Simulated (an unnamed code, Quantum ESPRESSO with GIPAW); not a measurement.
# Central line and first satellites of ⁹¹Zr in a tetragonal ZrO₂ crystal at 14.1 T: perturbation theory against exact diagonalisation

## What is wanted

Before a ⁹¹Zr spectrum is taken on a single crystal of tetragonal zirconia, the group needs to know where to tune, how wide a range to cover, and whether the usual perturbation formulas are good enough to read the lines. The field is 14.1 T and makes an angle of 65° with the axis of the electric field gradient. Zirconium sits on a fourfold rotation-inversion axis, so the gradient is axial and its axis is the crystal's c axis.

## Model

With $z$ along the field and $z'$ along the gradient's axis,

$$\frac{H}{h}=-\nu_0 I_z+\frac{\nu_Q}{6}\left[3I_{z'}^2-I(I+1)\right],\qquad I_{z'}=I_z\cos\theta+I_x\sin\theta .$$

Magnitudes are used for $\nu_0$ and $\nu_Q$. Reversing either sign only relabels the levels or exchanges the satellites.

The approximation is to treat the quadrupole term as small beside the Zeeman term. Its diagonal part shifts the line $m\leftrightarrow m-1$ by $\nu_Q(m-\tfrac12)(3\cos^2\theta-1)/2$ in magnitude. This is zero for the central line, and it separates the first satellites by $\nu_Q|3\cos^2\theta-1|$.

The parts that change $m$ by one and by two act in second order. For $I=5/2$, summing their squared matrix elements over the Zeeman energy differences gives

$$E^{(2)}_{1/2}=\frac{h\nu_Q^2}{\nu_0}\sin^2\theta\left(2\cos^2\theta-\tfrac14\sin^2\theta\right),$$

$$E^{(2)}_{3/2}=\frac{h\nu_Q^2}{\nu_0}\sin^2\theta\left(3\cos^2\theta-\tfrac{9}{16}\sin^2\theta\right),$$

with opposite signs for $-m$. The central line moves by $-2E^{(2)}_{1/2}/h$, which is the $I=5/2$ case of

$$\Delta\nu_{CT}=-\frac{\nu_Q^2}{16\nu_0}\left[I(I+1)-\tfrac34\right](1-\cos^2\theta)(9\cos^2\theta-1).$$

Both first satellites move by $(E^{(2)}_{1/2}-E^{(2)}_{3/2})/h$, that is, by

$$\frac{\nu_Q^2}{16\nu_0}(1-\cos^2\theta)(5-21\cos^2\theta).$$

A half-turn of the quantisation axis replaces $m$ by $-m$ and $\nu_0$ by $-\nu_0$. Since the term of order $n$ goes as $\nu_Q^n/\nu_0^{n-1}$, odd orders are even in $m$ and even orders are odd in $m$. The central line therefore has only even-order shifts, and the satellite separation only odd-order ones. Their next corrections are of order $\nu_Q^4/\nu_0^3$ and $\nu_Q^3/\nu_0^2$.

## Working

The field gradient is a computed PBE value for static nuclei at the positions of a measured cell; the starting structure was taken from the Crystallography Open Database.

| quantity | symbol | value | unit | origin |
| --- | --- | --- | --- | --- |
| largest principal value of the field gradient (axial site, η = 0) | $V_{zz}$ | 4.812 | 10²¹ V/m² | computed [1] |
| quadrupole moment of ⁹¹Zr | $Q$ | −0.176 | barn | tabulated nuclear quadrupole moment (Pyykkö's 2018 table) |
| nuclear spin of ⁹¹Zr, 5/2 | $I$ | 2.5 | – | tabulated |
| g factor of ⁹¹Zr | $g_N$ | −0.52145 | – | tabulated nuclear g factor |
| magnetic field | $B_0$ | 14.1 | T | chosen condition |
| angle between the gradient's axis and the field | $\theta$ | 65 | degrees | chosen condition |

[1] Computed: Quantum ESPRESSO with GIPAW, PBE, k mesh 5×5×3, field gradient with PAW reconstruction, scalar-relativistic, positions as given in the measured cell.

Constants: $h$ = 4.1357×10⁻¹⁵ eV s; $h$ = 6.6261×10⁻³⁴ J s; $\mu_N$ = 5.0508×10⁻²⁷ J/T; $\hbar$ = 1.0546×10⁻³⁴ J s.

**Quadrupole coupling.** One barn is $10^{-28}$ m². With $h$ in eV s, the elementary charge is already accounted for:

$$|C_Q|=\frac{0.176\times10^{-28}\times4.812\times10^{21}}{4.1357\times10^{-15}}\ \text{s}^{-1}=20.48\ \text{MHz}$$

$$\nu_Q=\frac{3|C_Q|}{2I(2I-1)}=\frac{3\times20.48}{2\times2.5\times4}=3.072\ \text{MHz}$$

**Larmor frequency of the bare nucleus.**

$$\nu_0=\frac{|g_N|\mu_NB_0}{h}=\frac{0.52145\times5.0508\times10^{-27}\times14.1}{6.6261\times10^{-34}}\ \text{s}^{-1}=56.045\ \text{MHz}$$

The expansion parameter is $\nu_Q/\nu_0=3.072/56.045=0.0548$.

**Satellite separation, first order.** With $\cos^2 65^\circ=0.1786$,

$$\Delta\nu_{sat}=3.072\times|3\times0.1786-1|=1.426\ \text{MHz}$$

**Central line, second order.** The bracket $I(I+1)-\tfrac34$ equals 8, so

$$\Delta\nu_{CT}=-\frac{3.072^2}{16\times56.045}\times8\times(1-0.1786)(9\times0.1786-1)\ \text{MHz}=-42.01\ \text{kHz}$$

Relative to $\nu_0$ this is $-42.01\times10^3/56.045=-750$ ppm.

**Common shift of the satellites.** The prefactor $\nu_Q^2/(16\nu_0)$ is 0.01052 MHz, and the angular factor is close to one at this angle. Both satellites therefore move up by about 0.01 MHz.

## How good the expansion is

The reference is the exact diagonalisation of the 6×6 matrix of the same Hamiltonian, with the same $\nu_0$, $\nu_Q$ and $\theta$. It tests the series, not the computed field gradient.

| quantity | by hand | reference | unit | hand value less reference |
| --- | --- | --- | --- | --- |
| shift of the central transition from ν₀ | −42.01 | −41.43 (a) | kHz | −0.58 (−1.4 %) |
| separation of the first satellites | 1.426 | 1.443 (a) | MHz | −0.017 (−1.2 %) |

(a) Exact diagonalisation of the 6×6 Zeeman-plus-quadrupole matrix with the same ν₀, ν_Q and θ.

Second order puts the central line 0.58 kHz too low. That is the size expected of the fourth-order term, since $\nu_Q^4/\nu_0^3$ is about 0.5 kHz. First order makes the satellite separation 0.017 MHz too small, against roughly 0.01 MHz for $\nu_Q^3/\nu_0^2$.

Both relative errors exceed $(\nu_Q/\nu_0)^2$, about 0.3 %, partly because the angular factors make the leading terms small here. At fixed angle these errors grow nearly as $1/B_0^2$, so half the field would make them about four times as large.

## Answer and its doubt

The central line lies about 0.04 MHz below $\nu_0$. Half the exact separation, together with the common second-order shift, puts the satellites at about $+0.73$ and $-0.71$ MHz from $\nu_0$. These are offsets from the frequency of the bare nucleus, 56.045 MHz. Shielding by the electrons is left out; it displaces all three lines together. The spectrometer should therefore be tuned from the measured line of a zirconium standard, with the chemical shift and these offsets added.

The expansion is good enough for planning the measurement. For satellite positions to a few kilohertz, the matrix should be diagonalised. Two other doubts are larger than the error of the series:

- **Alignment.** The central shift vanishes at $\cos^2\theta=1/9$, near 71°, so it varies steeply at 65°. One degree more reduces its magnitude by nearly a fifth, about 8 kHz, and widens the satellite separation by about 0.1 MHz.
- **Field gradient.** The separation is proportional to $V_{zz}$ and the central shift to its square. A rough 10 % error, usual for a gradient at this level, means 0.14 MHz and 8 kHz. It may be larger here: the gradient would vanish in the cubic fluorite structure and arises from the tetragonal distortion, so it depends closely on the oxygen positions.

Pure tetragonal zirconia is a high-temperature phase at ambient pressure. Crystals kept tetragonal at room temperature by dopants have disordered surroundings, which spread the lines and break the axial symmetry at many zirconium sites.

## What would do better

A rotation pattern of the satellites, with the crystal turned about an axis perpendicular to c, would fix both $\nu_Q$ and the alignment by measurement.

The next calculation should average the field gradient over thermal motion at the temperature of the experiment, including the soft oxygen displacement along c. Such averaging usually lowers $|V_{zz}|$. If it does so here, which is a conjecture, the central line would move up towards $\nu_0$ and the satellites would draw together.

Wall times in the study that this comes from, which may hold more runs than are used here (ZrO2, 6 atoms), on shared hosts:

| program | run | level | k-mesh | cutoff | hardware | wall time |
| --- | --- | --- | --- | --- | --- | --- |
| unnamed code | SCF and fields at the nuclei | PBE | 5×5×4 | 420 eV | 2 threads of Arm Neoverse V2 | 1.5 s |

Each time is that of one step. Some steps read the files of earlier runs, which need not all be listed here.

[This study's Quantum ESPRESSO runs used a patched development version (8.0dev).]
